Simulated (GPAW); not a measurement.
# S K ELNES/XANES of Na2S (Fm-3m) from DFT

What does one-electron theory with a core hole give for the S K edge of Na2S (Fm-3m)?

Calculated with GPAW 26.7.0; X-ray absorption from dipole matrix elements to empty bands, plane-wave PAW PBE.

The database entry behind the starting cell differs from later determinations by our own check (about 0.15 % long), so it need not match the best structure at ambient conditions.

## Step 1: Set-up

Symmetry: Fm-3m, No. 225, cubic system. Conventional cell: a = 6.547 Å, b = 6.547 Å, c = 6.547 Å, α = 90.00°, β = 90.00°, γ = 90.00°. Nearest to S lie 8 Na at 2.83 Å. Nearest to Na lie 4 S at 2.83 Å. Farther neighbours and most contacts between anions are not listed.

## Step 2: The field without a hole

The ground state comes first: it tells whether the system has a gap, which decides how the excited electron is treated.

The input, scf.py:

```python
import numpy as np
from ase import Atoms
from ase.parallel import parprint, paropen
from gpaw import GPAW, PW, FermiDirac, Mixer, MixerDif, setup_paths
from gpaw.test import gen
setup_paths.insert(0, '.')
gen('S', name='nch1s', xcname='PBE', corehole=(1, 0, 0), write_xml=True)
from gpaw.mpi import world
world.barrier()

atoms = Atoms('SNa2',
    cell=[[0, 3.2735, 3.2735],
     [3.2735, 0, 3.2735],
     [3.2735, 3.2735, 0]],
    scaled_positions=[[0, 0, 0],
     [0.75, 0.75, 0.75],
     [0.25, 0.25, 0.25]],
    pbc=True)
atoms.calc = calc = GPAW(legacy_gpaw=True, mode=PW(500), xc='PBE', setups={0: 'nch1s'},
    kpts={'size': (7, 7, 7), 'gamma': True}, occupations=FermiDirac(0.05),
    charge=0, mixer=Mixer(0.1, 5, 50), maxiter=150,
    convergence={'density': 0.0001}, txt='scf.txt')
energy = atoms.get_potential_energy() + calc.get_reference_energy()
ef = calc.get_fermi_level()
out = dict(energy=energy, fermi=ef, forces=atoms.get_forces().tolist())
parprint(f'all-electron energy {energy:.4f} eV, Fermi level {ef:.4f} eV')
ev = np.array([[calc.get_eigenvalues(k, s) for k in range(len(calc.get_ibz_k_points()))] for s in range(calc.get_number_of_spins())])
out['homo'], out['lumo'], out['counts'] = ev[ev < ef].max(), ev[ev > ef].min(), sorted(set((ev < ef).sum((0, 2)).tolist()))
out['filled'] = (ev[:, 0] < ef).sum(1).tolist()
import json
with paropen('out.json', 'w') as f:
    json.dump(out, f)
```

Run with:

```console
OMP_NUM_THREADS=1 mpirun -n 4 gpaw python scf.py
```

Numbers of over 12 decimals in the logs are rounded to 6 here.

The log of the run:

```text
Input parameters:
  convergence: {density: 0.0001}
  kpts: {gamma: True,
         size: (7, 7, 7)}
  maxiter: 150
  mixer: {backend: pulay,
          beta: 0.1,
          method: separate,
          nmaxold: 5,
          weight: 50}
  mode: {ecut: 500.0,
         name: pw}
  occupations: {fixmagmom: False,
                name: fermi-dirac,
                width: 0.05}
  setups: {0: nch1s}
  xc: PBE

Initialize ...

[... PAW data sets ...]

Reference energy: -19694.841194  # eV

Spin-paired calculation

[... convergence settings ...]
Symmetries present (total): 48
  [... symmetry matrices ...]

343 k-points: 7 x 7 x 7 Monkhorst-Pack grid
20 k-points in the irreducible part of the Brillouin zone
       k-points in crystal coordinates                weights
   0:     0.00000000    0.00000000    0.00000000          1/343
   1:     0.14285714    0.14285714    0.00000000          6/343
   2:     0.14285714    0.14285714    0.14285714          8/343
   3:     0.28571429    0.14285714    0.14285714         12/343
   4:     0.28571429    0.28571429    0.00000000          6/343
   5:     0.28571429    0.28571429    0.14285714         24/343
   6:     0.28571429    0.28571429    0.28571429          8/343
   7:     0.42857143   -0.28571429   -0.28571429         12/343
   8:     0.42857143    0.28571429   -0.42857143         48/343
   9:     0.42857143    0.28571429   -0.28571429         24/343
          ...
  19:     0.42857143    0.42857143    0.42857143          8/343

Wave functions: Plane wave expansion
  Cutoff energy: 500.000 eV
  Number of coefficients (min, max): 1760, 1807
  Pulay-stress correction: 0.000000 eV/Ang^3 (de/decut=0.000000)
  Using FFTW library
  Wavefunction extrapolation:
    Improved wavefunction reuse through dual PAW basis

Occupation numbers: Fermi-Dirac:
  width: 0.0500  # eV

Eigensolver
   Davidson(niter=2)

Densities:
  Coarse grid: 24*24*24 grid
  Fine grid: 48*48*48 grid
  Total Charge: 0.000000

Density mixing:
  Method: separate
  Backend: pulay
  Linear mixing parameter: 0.1
  old densities: 5
  Width of damping distribution: 1.1
  Damping of long wavelength oscillations: 50

[... Hamiltonian set-up ...]
Number of atoms: 3
Number of atomic orbitals: 18
Number of bands in calculation: 16
Number of valence electrons: 20
Bands to converge: occupied

... initialized

Initializing position-dependent things.

Density initialized from atomic densities
Creating initial wave functions:
  16 bands from LCAO basis set

                      Na

            Na

       S

Atomic positions and initial magnetic moments

Positions:
   0 S      0.000000    0.000000    0.000000    ( 0.0000,  0.0000,  0.0000)
   1 Na     4.910250    4.910250    4.910250    ( 0.0000,  0.0000,  0.0000)
   2 Na     1.636750    1.636750    1.636750    ( 0.0000,  0.0000,  0.0000)

Unit cell:
           periodic     x           y           z      points  spacing
  1. axis:    yes    0.000000    3.273500    3.273500    24     0.1575
  2. axis:    yes    3.273500    0.000000    3.273500    24     0.1575
  3. axis:    yes    3.273500    3.273500    0.000000    24     0.1575

  Lengths:   4.629428   4.629428   4.629428
  Angles:   60.000000  60.000000  60.000000

Effective grid spacing dv^(1/3) = 0.1718

iter:   1   -10.400918
iter:   2   -10.218536   -1.88  -1.14
iter:   3    -9.981600   -2.03  -1.21
iter:   4    -9.985557   -2.96  -1.48
iter:   5    -9.991234c  -3.46  -1.84
iter:   6    -9.991205c  -4.58  -2.84
iter:   7    -9.991269c  -5.02  -2.92
iter:   8    -9.991271c  -6.03  -3.41
iter:   9    -9.991256c  -5.27  -3.27
iter:  10    -9.991256c  -6.88  -4.35c
iter:  11    -9.991256c  -8.05c -4.64c

Converged after 11 iterations.

Dipole moment: (-0.000000, -0.000000, -0.000000) |e|*Ang

Energy contributions relative to reference atoms: (reference = -19694.841194)

Kinetic:        +12.319369
Potential:      -11.428665
External:        +0.000000
XC:             -10.876253
Entropy (-ST):   -0.000000
Local:           -0.005706
SIC:             +0.000000
--------------------------
Free energy:     -9.991256
Extrapolated:    -9.991256

Showing only first 2 kpts
 Kpt  Band  Eigenvalues  Occupancy
  0     8      0.26715    2.00000
  0     9      0.26715    2.00000
  0    10      2.75624    0.00000
  0    11      7.99325    0.00000

  1     8      0.17340    2.00000
  1     9      0.17340    2.00000
  1    10      3.52680    0.00000
  1    11      7.55726    0.00000

Fermi level: 1.34054

Gap: 2.489 eV
Transition (v -> c):
  (s=0, k=0, n=9, [0.00, 0.00, 0.00]) -> (s=0, k=0, n=10, [0.00, 0.00, 0.00])
No difference between direct/indirect transitions

Forces in eV/Ang:
  0 S     0.00000   -0.00000   -0.00000
  1 Na    0.00000    0.00000    0.00000
  2 Na    0.00000    0.00000    0.00000
Scalar-relativistic atomic PBE calculation for S (Sulfur, Z=16)
Core hole in 1s state (1s occupation: 2.0)
450 radial gridpoints.
|------------------------------------------------|
|------------------------------------------------|
[... the atom generator's iteration count ...]

Energy contributions:
-------------------------
Kinetic:     +400.475044
XC:           -25.464799
Potential:   -774.020431
-------------------------
Total:       -399.010186

state      eigenvalue         ekin         rmax
-----------------------------------------------
1s^2.0 :   -88.400017   122.217219        0.063
2s^2.0 :    -7.779192    18.562705        0.388
2p^6.0 :    -5.751522    17.633089        0.326
3s^2.0 :    -0.634076     2.729428        1.412
3p^4.0 :    -0.257545     1.914451        1.605
-----------------------------------------------
(units: Bohr and Hartree)

Generating PAW setup
Kinetic energy of the core from tauc = 388.45302198035
Cutoffs:
rc(s)=1.840
rc(p)=1.850
rc(d)=1.700
rc(vbar)=1.720
rc(comp)=1.430
rc(nct)=1.850

Kinetic energy of the core states: 387.358382
Charge: 0.0
Core electrons: 10.0
Valence electrons: 6.0
Pseudo-core charge: 0.058697
Shape function alpha=4.890
Pseudo-electron charge 6.443685
state    eigenvalue         norm
--------------------------------
3s(2) :    -0.634076     1.192540
*s    :     0.365924
3p(4) :    -0.257545     0.999977
*p    :     0.742455
*d    :     0.000000
--------------------------------

Diagonalizing with gridspacing h=0.050

state   all-electron     PAW
-------------------------------
3s:      -0.634076    -0.634693
3p:      -0.257545    -0.257957
*d:                    0.042231
*f:                    0.074234
-------------------------------
all-electron energy -19704.8325 eV, Fermi level 1.3405 eV
```

Wall time 4.8 s (4 MPI ranks of Arm Neoverse V2, shared host); peak memory 0.18 GiB; 19 s of CPU time.

The mesh shows a gap of 2.49 eV, so the hole is first treated in a charged cell, without the excited electron.

## Step 3: Spectrum without a core hole, S atom 1

Without a hole the spectrum is the empty density of states of the right symmetry on the absorber, weighted by matrix elements. It needs only the small cell and serves as the baseline. The data set with a hole of occupation 0 only carries the core orbital.

The absorber has 8 Na at 2.83 Å (cubic, site symmetry m-3m).

The input, xas.py:

```python
import numpy as np
from ase import Atoms
from ase.parallel import parprint, paropen
from gpaw import GPAW, PW, FermiDirac, Mixer, MixerDif, setup_paths
from gpaw.test import gen
setup_paths.insert(0, '.')
gen('S', name='nch1s', xcname='PBE', corehole=(1, 0, 0), write_xml=True)
from gpaw.mpi import world
world.barrier()

atoms = Atoms('SNa2',
    cell=[[0, 3.2735, 3.2735],
     [3.2735, 0, 3.2735],
     [3.2735, 3.2735, 0]],
    scaled_positions=[[0, 0, 0],
     [0.75, 0.75, 0.75],
     [0.25, 0.25, 0.25]],
    pbc=True)
atoms.calc = calc = GPAW(legacy_gpaw=True, mode=PW(500), xc='PBE', setups={0: 'nch1s'},
    kpts={'size': (7, 7, 7), 'gamma': True}, occupations=FermiDirac(0.02),
    charge=0, mixer=Mixer(0.1, 5, 50), maxiter=150,
    convergence={'density': 0.0001}, txt='scf.txt')
energy = atoms.get_potential_energy() + calc.get_reference_energy()
ef = calc.get_fermi_level()
out = dict(energy=energy, fermi=ef, forces=atoms.get_forces().tolist())
parprint(f'all-electron energy {energy:.4f} eV, Fermi level {ef:.4f} eV')
ev = np.array([[calc.get_eigenvalues(k, s) for k in range(len(calc.get_ibz_k_points()))] for s in range(calc.get_number_of_spins())])
out['homo'], out['lumo'], out['counts'] = ev[ev < ef].max(), ev[ev > ef].min(), sorted(set((ev < ef).sum((0, 2)).tolist()))
out['filled'] = (ev[:, 0] < ef).sum(1).tolist()

from ase.units import Ha
from gpaw.xas import dipole_matrix_elements
nb = int(calc.get_number_of_electrons() / 2) + 45
top, nb = nb, nb + 8 + nb // 12
nscf = calc.fixed_density(kpts={'size': (6, 6, 6), 'gamma': True}, nbands=nb,
    convergence={'bands': top, 'eigenstates': 1e-5}, maxiter=60, txt='nscf.txt')
cell = atoms.cell.array
ops = [cell.T @ U.T @ np.linalg.inv(cell.T) for U in nscf.wfs.kd.symmetry.op_scc]
filled = [10]  # bands filled in the ground state, by spin
E = np.arange(-25, 34, 0.1)
fwhm = np.interp(E, [4, 25], [0.9, 3.5])
Y, X, zero, highest = 0, 0, 1e9, 1e9
for spin in range(nscf.get_number_of_spins()):
    wfs = nscf.wfs
    A = dipole_matrix_elements(wfs.setups[0])
    eps = np.zeros((wfs.kd.nibzkpts, nb))
    d = np.zeros((3, A.shape[1], wfs.kd.nibzkpts, nb), complex)
    for kpt in wfs.kpt_u:
        if kpt.s == spin and 0 in kpt.P_ani:
            eps[kpt.k] = kpt.eps_n * Ha
            d[:, :, kpt.k] = (kpt.weight * wfs.nspins / 2) ** 0.5 * np.inner(A, kpt.P_ani[0])
    world.sum(eps)
    world.sum(d)
    T = np.einsum('amkn,bmkn->abkn', d, d.conj()).real
    T = sum(np.einsum('ai,ijkn,bj->abkn', R, T, R) for R in ops) / len(ops)
    empty = np.ones_like(eps, bool) & (np.arange(nb) >= filled[spin])
    zero, highest = min(zero, eps[empty].min()), min(highest, eps[:, top - 1].min())
    lines = [(eps, T, empty)] if spin == 0 else lines + [(eps, T, empty)]
for eps, T, empty in lines:
    f = np.einsum('aakn->akn', T).reshape(3, -1)
    x = eps.ravel() - zero
    w = np.interp(x, E, fwhm) / 2.35482
    g = np.exp(-0.5 * ((E[:, None] - x) / w) ** 2) / (w * (2 * np.pi) ** 0.5)
    Y = Y + (f * empty.ravel()) @ g.T
    X = X + (f * ~empty.ravel()) @ g.T
out.update(E=E.round(2).tolist(), xas=Y.tolist(), xes=X.tolist(), zero=zero, valid=highest - zero, nk=len(eps), nb=nb)
for i in range(0, len(E), 10):
    parprint(f'{E[i]:7.2f}', *(f'{v:10.3e}' for v in Y[:, i]))
import json
with paropen('out.json', 'w') as f:
    json.dump(out, f)
```

Run with:

```console
OMP_NUM_THREADS=1 mpirun -n 4 gpaw python xas.py
```

The log of the run:

```text
Input parameters:
  convergence: {density: 0.0001}
  kpts: {gamma: True,
         size: (7, 7, 7)}
  maxiter: 150
  mixer: {backend: pulay,
          beta: 0.1,
          method: separate,
          nmaxold: 5,
          weight: 50}
  mode: {ecut: 500.0,
         name: pw}
  occupations: {fixmagmom: False,
                name: fermi-dirac,
                width: 0.02}
  setups: {0: nch1s}
  xc: PBE

Initialize ...

[...]
*p    :     0.742455
*d    :     0.000000
--------------------------------

Diagonalizing with gridspacing h=0.050

state   all-electron     PAW
-------------------------------
3s:      -0.634076    -0.634693
3p:      -0.257545    -0.257957
*d:                    0.042231
*f:                    0.074234
-------------------------------
all-electron energy -19704.8325 eV, Fermi level 0.6905 eV
[...]
32.00  2.619e-06  2.619e-06  2.619e-06
  33.00  2.586e-06  2.586e-06  2.586e-06
[key lines of the parts left out:]
Converged after 11 iterations.
Dipole moment: (-0.000000, -0.000000, -0.000000) |e|*Ang
Free energy:     -9.991256
Fermi level: 0.69055
```

Elapsed: 12 s, on 4 MPI ranks; peak memory 0.2 GiB; 47 s of CPU time.

The S K spectrum, S atom 1, no core hole (energy from the lowest empty level; intensity scaled to a mean of 1 over the first 20 eV):

| E (eV) | intensity |
| --- | --- |
| -2.0 | 0.00 |
| -1.4 | 0.00 |
| -0.8 | 0.00 |
| -0.2 | 0.00 |
| 0.4 | 0.06 |
| 1.0 | 0.18 |
| 1.6 | 0.58 |
| 2.2 | 0.93 |
| 2.8 | 0.78 |
| 3.4 | 0.79 |
| 4.0 | 1.25 |
| 4.6 | 1.77 |
| 5.2 | 1.97 |
| 5.8 | 1.15 |
| 6.4 | 0.87 |
| 7.0 | 0.78 |
| 7.6 | 0.60 |
| 8.2 | 0.54 |
| 8.8 | 0.64 |
| 9.4 | 0.83 |
| 10.0 | 0.98 |
| 10.6 | 1.24 |
| 11.2 | 1.59 |
| 11.8 | 1.64 |
| 12.4 | 1.24 |
| 13.0 | 0.87 |
| 13.6 | 0.87 |
| 14.2 | 1.11 |
| 14.8 | 1.27 |
| 15.4 | 1.23 |
| 16.0 | 1.08 |
| 16.6 | 0.99 |
| 17.2 | 0.99 |
| 17.8 | 1.05 |
| 18.4 | 1.09 |
| 19.0 | 1.09 |
| 19.6 | 1.04 |
| 20.2 | 0.97 |
| 20.8 | 0.91 |
| 21.4 | 0.85 |
| 22.0 | 0.78 |
| 22.6 | 0.69 |
| 23.2 | 0.59 |
| 23.8 | 0.50 |
| 24.4 | 0.42 |
| 25.0 | 0.39 |
| 25.6 | 0.39 |
| 26.2 | 0.42 |
| 26.8 | 0.48 |
| 27.4 | 0.56 |
| 28.0 | 0.65 |
| 28.6 | 0.74 |
| 29.2 | 0.82 |
| 29.8 | 0.87 |
| 30.4 | 0.89 |
| 31.0 | 0.89 |
| 31.6 | 0.87 |

Main maxima below 24 eV (height): 2.4 eV (0.97), 5.0 eV (2.08), 11.6 eV (1.68), 14.9 eV (1.28) and 18.6 eV (1.10). A K edge sees empty p states on the absorber.

The same matrix elements for filled bands give the S K emission of S atom 1 (ground-state approximation; energy from the lowest empty level, largest value 1):

| E (eV) | emission |
| --- | --- |
| -24.00 | 0.00 |
| -23.25 | 0.00 |
| -22.50 | 0.00 |
| -21.75 | 0.00 |
| -21.00 | 0.00 |
| -20.25 | 0.00 |
| -19.50 | 0.00 |
| -18.75 | 0.00 |
| -18.00 | 0.00 |
| -17.25 | 0.00 |
| -16.50 | 0.00 |
| -15.75 | 0.00 |
| -15.00 | 0.00 |
| -14.25 | 0.00 |
| -13.50 | 0.00 |
| -12.75 | 0.00 |
| -12.00 | 0.00 |
| -11.25 | 0.00 |
| -10.50 | 0.00 |
| -9.75 | 0.00 |
| -9.00 | 0.00 |
| -8.25 | 0.00 |
| -7.50 | 0.00 |
| -6.75 | 0.00 |
| -6.00 | 0.00 |
| -5.25 | 0.00 |
| -4.50 | 0.08 |
| -3.75 | 0.50 |
| -3.00 | 0.97 |
| -2.25 | 0.41 |
| -1.50 | 0.01 |
| -0.75 | 0.00 |
| 0.00 | 0.00 |
| 0.75 | 0.00 |
| 1.50 | 0.00 |
| 2.25 | 0.00 |
| 3.00 | 0.00 |

Emission maxima: -2.8 eV (1.00).

## Step 4: Supercell without a hole, the energy reference

The photon energy needs a difference of total energies, so the cell and mesh of the coming hole run are first run without a hole.

Edit scf.py of step 2 so:

```diff
@@ -10,12 +10,21 @@
 
-atoms = Atoms('SNa2',
-    cell=[[0, 3.2735, 3.2735],
-     [3.2735, 0, 3.2735],
-     [3.2735, 3.2735, 0]],
+atoms = Atoms('S4Na8',
+    cell=[[0, 0, 6.547],
+     [6.547, 0, 0],
+     [0, 6.547, 0]],
     scaled_positions=[[0, 0, 0],
+     [0, 0.5, 0.5],
+     [0.5, 0.5, 0],
+     [0.5, 0, 0.5],
      [0.75, 0.75, 0.75],
-     [0.25, 0.25, 0.25]],
+     [0.75, 0.25, 0.25],
+     [0.25, 0.25, 0.75],
+     [0.25, 0.75, 0.25],
+     [0.25, 0.25, 0.25],
+     [0.25, 0.75, 0.75],
+     [0.75, 0.75, 0.25],
+     [0.75, 0.25, 0.75]],
     pbc=True)
 atoms.calc = calc = GPAW(legacy_gpaw=True, mode=PW(500), xc='PBE', setups={0: 'nch1s'},
-    kpts={'size': (7, 7, 7), 'gamma': True}, occupations=FermiDirac(0.05),
+    kpts={'size': (3, 3, 3), 'gamma': True}, occupations=FermiDirac(0.02),
     charge=0, mixer=Mixer(0.1, 5, 50), maxiter=150,
```

Run with:

```console
OMP_NUM_THREADS=1 mpirun -n 4 gpaw python scf.py
```

The log of the run:

```text
Input parameters:
  convergence: {density: 0.0001}
  kpts: {gamma: True,
         size: (3, 3, 3)}
  maxiter: 150
  mixer: {backend: pulay,
          beta: 0.1,
          method: separate,
          nmaxold: 5,
          weight: 50}
  mode: {ecut: 500.0,
         name: pw}
  occupations: {fixmagmom: False,
                name: fermi-dirac,
                width: 0.02}
  setups: {0: nch1s}
  xc: PBE

Initialize ...

[...]
--------------------------------
3s(2) :    -0.634076     1.192540
*s    :     0.365924
3p(4) :    -0.257545     0.999977
*p    :     0.742455
*d    :     0.000000
--------------------------------

Diagonalizing with gridspacing h=0.050

state   all-electron     PAW
-------------------------------
3s:      -0.634076    -0.634693
3p:      -0.257545    -0.257957
*d:                    0.042231
*f:                    0.074234
-------------------------------
all-electron energy -78819.3292 eV, Fermi level 0.7105 eV
[key lines of the parts left out:]
Converged after 12 iterations.
Dipole moment: (-0.000000, 0.000000, -0.000000) |e|*Ang
Free energy:    -39.965340
Fermi level: 0.71054
```

The job ended after 12 s (4 MPI ranks; peak memory 0.28 GiB; 47 s of CPU time).

Reference energy: -78819.329 eV with the cores included.

(Continued in part 2 of 3.)

[Banner, clock and machine lines of the logs are left out without a mark of their own.]

[Logs are printed without paths, hosts, clocks, repeated set-up lines and the standing remarks that a program may print on its own settings, such as how far it seeks lower states.]

[Hosts, paths, dates, database ids (printed as entryN), source tags and the programs' standing remarks are cut or masked in the printed files.]

[Lists of maxima count a maximum above −3 eV only where it reaches 4 % of the highest in the window and stands out from its surroundings by 2 % of it (1.5 % where it reaches 55 %); shoulders and weaker maxima are passed over, and of the rest the first, up to two pre-edge ones and the few strongest are named.]
